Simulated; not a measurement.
# The self-interstitial F_i (4-fold void) in BaSnF6 (R-3) at charge −1, part 2 of 2

One charge state (−1) of a self-interstitial in BaSnF6 (R-3), run in a cell of 64 host atoms with 1 F put in.

Plane-wave PAW DFT, PBEsol; relaxation and single points of a defect supercell at fixed charge in a uniform background.

So far: Starting point; Relaxation, PBEsol.

## Step 3: Single point

Level of this step: plane-wave PAW DFT, PBEsol; single point of a charged defect supercell on the structure relaxed with PBEsol.

Defect states can disperse in a cell of this size, so the energy is taken again at a 2×2×2 shifted mesh, on the relaxed structure. This run also reports how far each state near the gap is spread.

The sampling is now a 2×2×2 shifted mesh.

File qm1.point/input.yaml:

```yaml
crystal:
  checkpoint: "../qm1.relax.run"
  host: checkpoint
total_charge: -1
basis:
  ecutwfc: 420
  xc_grid: 2
hamiltonian:
  xc: pbesol
kpoints:
  mp_grid: { grid: [2, 2, 2], shift: [0.5, 0.5, 0.5] }
scf:
  occupations: { method: fermi_dirac, width: 0.01 }
  max_iter: 60
output:
  forces: true
  eigenvalues: true
  charged_corrections:
    epsilon: [2.44, 2.44, 2.55]
    static_epsilon: [10.54, 10.54, 10.08]
    defect_position: [0.369532, 0.310699, 0.035007]
  eigenstates: { localisation: true }
  populations: true
  band_densities: [{ bands: [v1, v1] }, { bands: [c1, c1] }]
  write_density: true
  write_potential: true
  volumetric_format: npy
  elf: true
checkpoint:
  read: "../qm1.relax.run"
  write: "../qm1.point.run"
  compress: false
  write_wavefunctions: false
  write_every: 100000
```

Started as:

```console
dft run input.yaml --threads 4 --pin off --max-ram 7536MiB --backend cpu --events-out ev --progress --plain --runs-dir out
```

Numbers of over 12 decimals in the logs are rounded to 6 here.

Log:

```text
[...]
crystal.checkpoint: the structure is that of <dir>, a `relax` run, at its step 11: its result, under pbesol at a charge of -1 e; 65 atoms read, 0 with a starting moment; crystal.structure_sha256 for this input is
[...]
Crystal: 65 atoms, lattice volume = 935.830 Å³
Basis set: ecut = 420 eV, 18341 PW (Γ), exchange–correlation on 144×144×144 points (8 copies of the dense FFT grid, shifted against one another)
Bands: 333, of which v1, the nominal top of the filled ones, is band 268 counted from 1 (267 counted from 0)
Symmetry: 1 space group operations
[...]
k-points: 4 of 8 (time reversal used)
[...]
Stability of the state it starts from, as read at its close in the unpolarized treatment: not read negative (Ritz values of 1 − χ₀K, real part plus size of imaginary part, from 1.1 to 1.3, by its mixing steps under no symmetry)
[...]
iter 1 solved again at ethr=7.88e-8 eV; its pass at ethr=3.10e-3 eV (dr2=4.22e-4 eV) is discarded
[...]
SCF iter   4: F=-133775.914516 eV  HF=-133775.914516 eV  |F-HF|=1.16e-9  |Δ(HF+E_count)|=   2.65e-8  Δρ=9.34e-7  dr2=7.94e-9  ethr=1.87e-11  ⟨swp⟩=9.0  Hψ=8198  notcnv=0
SCF 1 converged in 4 iterations: F = -133775.914516 eV  dr2 = 7.94e-9
[...]
SCF converged after 4 iterations
Free energy (F): -133775.914516 eV
[...]
Internal energy: -133775.914516 eV  (E = F + TS)
E sigma→0 (E₀):  -133775.914516 eV
Fermi energy:    6.819188 eV
[...]
--- Forces (eV/Å), atoms counted from 1 ---
  atom   1  Ba    -0.00295834     0.00083124     0.00668598
  atom   2  Sn    -0.00247142    -0.00670891     0.00538778
  [... 1 atom left out ...]
  atom   4  F      0.00119569     0.00065661     0.00301985
  [... 2 atoms left out ...]
  atom   7  F      0.00058538     0.00245746    -0.01674700
  atom   8  F     -0.00116962     0.00154999     0.01185421
  [... 1 atom left out ...]
  atom  10  Sn    -0.00163931     0.00263683     0.01076275
  [... 2 atoms left out ...]
  atom  13  F      0.00141252     0.00090328    -0.00541415
  atom  14  F     -0.00105693     0.00180701     0.00027433
  [... 25 atoms left out ...]
  atom  40  F      0.00068942     0.00122426     0.00012118
  [... 8 atoms left out ...]
  atom  49  Ba     0.00823845    -0.00575295    -0.00453970
  [... 15 atoms left out ...]
  atom  65  F     -0.00164807    -0.00881104     0.00428506
  max |Σ_I F_I| component: 2.33e-5 eV/Å
[...]
F Makov-Payne    = n/a  (the rows are of the electrons' constant alone; dft place-levels tells what screens the charge)
[...]
--- Band table (eV) ---
[...]
[... further k-points left out ...]
--- Löwdin populations: 65 sites ---
  site symbol       q [e]
     0     Ba      8.1826
     1     Sn     12.0897
  [... 1 atom left out ...]
     3      F      7.6158
  [... 2 atoms left out ...]
     6      F      7.5971
     7      F      7.5839
  [... 1 atom left out ...]
     9     Sn     12.0624
  [... 2 atoms left out ...]
    12      F      7.5654
    13      F      7.5609
  [... 25 atoms left out ...]
    39      F      7.5586
  [... 8 atoms left out ...]
    48     Ba      8.1769
  [... 15 atoms left out ...]
    64      F      7.5892
  spilling = 0.005579 (of n_electrons = 536.000000)
--- Band densities, each state counted as filled ---
  window                                       electrons  max residual (eV)  cut levels
  bands: [v1, v1]                               2.000000             1.1e-9           0
  bands: [c1, c1]                               2.000000             2.4e-4           0
```

It took 2.5 min on 4 threads of Arm Neoverse V1, shared host; peak memory 5.1 GiB; 9.7 min of CPU time.

In the SCF lines HF is the Harris–Foulkes energy and dr2 the Hartree energy of the density residual, in eV; the loop may stop once dr2 is under the threshold and the program's other checks hold. Hψ counts applications of the Hamiltonian.

Under PBEsol at a 2×2×2 shifted mesh the largest force component on this structure is 0.02 eV/Å.

States next to the filling edge at the first k-point, on the run's own zero (eigenstates.tsv). The participation number counts the atoms that a state is spread over, of 65; bands count from 0.

```tsv
spin	band	energy (eV)	occupation	participation	largest share on	share
both	262	3.603	2.00	6.3	F6	0.33
both	263	3.641	2.00	5.5	F7	0.39
both	264	3.880	2.00	6.1	F65	0.24
both	265	4.022	2.00	5.0	F65	0.35
both	266	4.100	2.00	5.2	F65	0.30
both	267	4.636	2.00	4.1	F65	0.34
both	268	9.140	0.00	45.3	Sn50	0.05
both	269	9.496	0.00	22.0	Sn42	0.11
both	270	9.531	0.00	21.5	Sn26	0.11
both	271	9.593	0.00	21.5	Sn58	0.15
both	272	9.672	0.00	31.8	Sn18	0.10
```

Under PBEsol at the first k-point of a 2×2×2 shifted mesh, the highest filled state is spread over 4 of 65 atoms, and the lowest empty one, 4.50 eV above it, is spread over 45 of 65 atoms.

Löwdin populations of the atoms near the centre, and their excess over far atoms of the same element, which can also hold differences between inequivalent host sites (the log counts sites from 0):

```tsv
atom	distance from the centre (Å)	electrons	excess
F65	0.68	7.589	0.020
F13	1.99	7.565	-0.003
Ba49	2.27	8.177	-0.003
F14	2.33	7.561	-0.008
F40	2.34	7.559	-0.010
F4	2.36	7.616	0.047
Sn2	2.53	12.090	0.026
Sn10	2.93	12.062	-0.001
```

Smooth density of the highest filled band in the ac plane at fractional y = 0.311, through the centre, with atoms of Sn and F within 0.45 Å of it.

Ten steps, logarithmic in the rise over the least value, from '_' (-0.01 × 1e-1 Å⁻³) to '@' (8.80 × 1e-1 Å⁻³), each cell a mean:
```
________________......__________________________________
________________________________________________________
________________________________________________________
________________________________________________________
________________________________________________________
________________________________________________________
________________________________________________________
________________________________________________________
________________________________________________________
________________________________________________________
________________________________________________________
________________________________________________________
____..::==::____________________________________________
____--**%%++..__________________________________________
__..--**%%==::__________________________________________
____..::::....__________________________________________
________________________________________________________
________________________________________________________
________________________________________________________
__________________......________________________________
________________..::--..________________________________
______________..++@@@@++..______________________________
______________::**@@@@++::______________________________
______________..--++++--..______________________________
```
Columns run along a (9.9 Å), rows up along c (9.9 Å). Atoms in or near the plane, at fractional coordinates: Sn at (0.25, 0.24), F at (0.17, 0.41), F at (0.08, 0.12), F at (0.07, 0.63), F at (0.60, 0.12), F at (0.59, 0.63), F at (0.35, 0.10).

Smooth density of the lowest empty band in the ac plane at fractional y = 0.311, through the centre, with atoms of Sn and F within 0.45 Å of it.

Ten even steps from '_' (0.01 × 1e-2 Å⁻³) to '@' (3.07 × 1e-2 Å⁻³), each cell a mean:
```
________________________________________________________
________________________________________..______________
__________..__________________________..::______________
______________..::..______________________..--::..______
__________..::--==--..______________..::--++**==::______
________..------==--..______________::==++++++==..______
________..--==----..__________________--++++==::________
____....__::----::______________::**....--==::..________
____::::____......____________..--@@::__..::..__________
______________________________::..______________________
________________________________________________________
________________________________________________________
________________________________________________________
__________..____________________________________________
________--==__________________________..::______________
________________..________________________..::..________
____________........________________..::----==--..______
__________....____....______________..====------..______
__________....__....__________________--==----..________
____________....__________________::____::--::__________
____::--__________....__________::@@--__......__________
__________________--::________..::....__________________
________________________________________________________
________________________________________________________
```
Columns run along a (9.9 Å), rows up along c (9.9 Å). Atoms in or near the plane, at fractional coordinates: Sn at (0.25, 0.24), F at (0.17, 0.41), F at (0.08, 0.12), F at (0.07, 0.63), F at (0.60, 0.12), F at (0.59, 0.63), F at (0.35, 0.10).

ELF in the ac plane at fractional y = 0.311, through the centre, with atoms of Sn and F within 0.45 Å of it. It is the smooth field of the valence electrons, not physical close to the nuclei.

Ten even steps from '_' (0.01) to '@' (0.81), each cell a mean:
```
________::--::____..________________::**%%##--__________
______--##%%##--____..::--::______::##@@@@%%==__..::--::
..__..**@@@@%%==..__::++++==..____--%%@@@@##--__..==++==
____..++%%##++::....::==++==..____::++**++--::....--==--
______::----::::::..........________..::::::::........__
________..::......::....________........::....::::..____
..==++==::::::..::::----..__..++##**==::::::::::==--..__
++@@@@@@++::::::::--==--..__++@@@@@@%%--....::--==--..__
%%@@@@@@##::......::--..__..##@@%%@@@@==..__..::--..__..
##@@@@@@**..______________..**@@@@@@%%--______________::
--****==..__________________::**####--__________________
________::----..________________..____..::::____________
____::**@@@@%%++..____......________--##%%**--__________
____**@@@@@@@@**..__::++**==..____--%%@@@@%%==__..::::..
__..##@@%%%%%%==....--**%%##--____==%%@@@@##--__..--==::
__..++%%@@##==::....::++****::____::++**++--......::::..
____..--==::::..::::..::--::________..::::::::....______
________..::..__..::..______________..::::....::::..____
__--++==::::......::....______--++++--::::..::::==--..__
==%%@@@@**::::::::==**++::__::%%@@@@%%--::..::--==--..__
%%@@%%@@%%--..::**%%@@@@++__==@@@@%%@@**..__..::::..__..
%%@@@@@@%%::..++@@%%%%@@**__==@@@@@@@@++..____________::
==%%@@%%==____++@@@@@@%%==__::**%%%%**..______________..
__::--::______..++%%##--______..::::____..::____________
```
Columns run along a (9.9 Å), rows up along c (9.9 Å). Atoms in or near the plane, at fractional coordinates: Sn at (0.25, 0.24), F at (0.17, 0.41), F at (0.08, 0.12), F at (0.07, 0.63), F at (0.60, 0.12), F at (0.59, 0.63), F at (0.35, 0.10).

From the caveats of place-levels on the PBEsol run of this state at a 2×2×2 shifted mesh, each cut to its opening words:

- charge −1: it parts from the run at its places by a charge that spreads by about 2 Å along one vector (1.7 Å or more is wide), by its potential at epsilon [2.44, 2.44, [...]
- charge −1: its alignment with the host at atomic sites is doubtful: a part of the defect, F at [0.3433, 0.4674, 0.3106], stands 3.01 Å off the defect's place or the [...]
- charge −1: its displacements don't fall off away from the defect: farther atoms stand 0.081 Å off the host's places

## Step 4: What came out

| Quantity | Value |
| --- | --- |
| charge | −1 |
| total moment | none, the run has no spin polarisation |
| energy gained in the first finished relaxation of this state as set up | 5.10 eV, from the start as set up |
| largest displacement from the places given at the start | 1.10 Å |
| neighbours of F65 | Sn 2.01, F 2.35, F 2.39, Ba 2.46, F 2.51, F 2.52 Å |
| highest filled state at the first k-point | spread over 4 of 65 atoms |
| lowest empty state at the first k-point | 4.50 eV above it, spread over 45 of 65 atoms |

In words: At charge −1 the cell relaxes by 5.10 eV from its start (a figure that depends in part on that start) in its first finished relaxation; after the last one (PBEsol) atoms stand up to 1.10 Å from the places given at the start; at the first k-point the highest filled state is spread over 4 of 65 atoms and the lowest empty one lies 4.50 eV above it. place-levels (PBEsol) holds charge −1 at 0 μB, and puts (0/−1) at 1.23 eV above the valence top, with a gap of 5.25 eV. The energy fell by 5.105 eV from the randomly displaced start; against the sites as typed, F7 ends farthest off, by 1.10 Å, once the mean shift is taken out. F65 ends 0.68 Å from where it was put, so the defect's name tells the start alone. Against a neutral run at the same places, place-levels reads the difference in charge as wide (1.98 Å where it is widest against the cell, wide from 1.68 Å); the carrier so read can be that of either run. Limits: PBEsol makes the gap too small and tends to spread out bound carriers; spin–orbit coupling, which can matter with heavy atoms, is left out.

[Logs are printed without paths, hosts, clocks, repeated set-up lines and the standing remarks that a program may print on its own settings, such as how far it seeks lower states.]

[Hosts, paths, dates, database ids (printed as entryN), source tags and the programs' standing remarks are cut or masked in the printed files.]

[A defect's name tells the site on which it was built; relaxed atoms can leave that site.]

[For some hosts the program warned that the k-mesh of the response run may be too coarse for force constants and the static dielectric constant; such warnings are not shown here.]
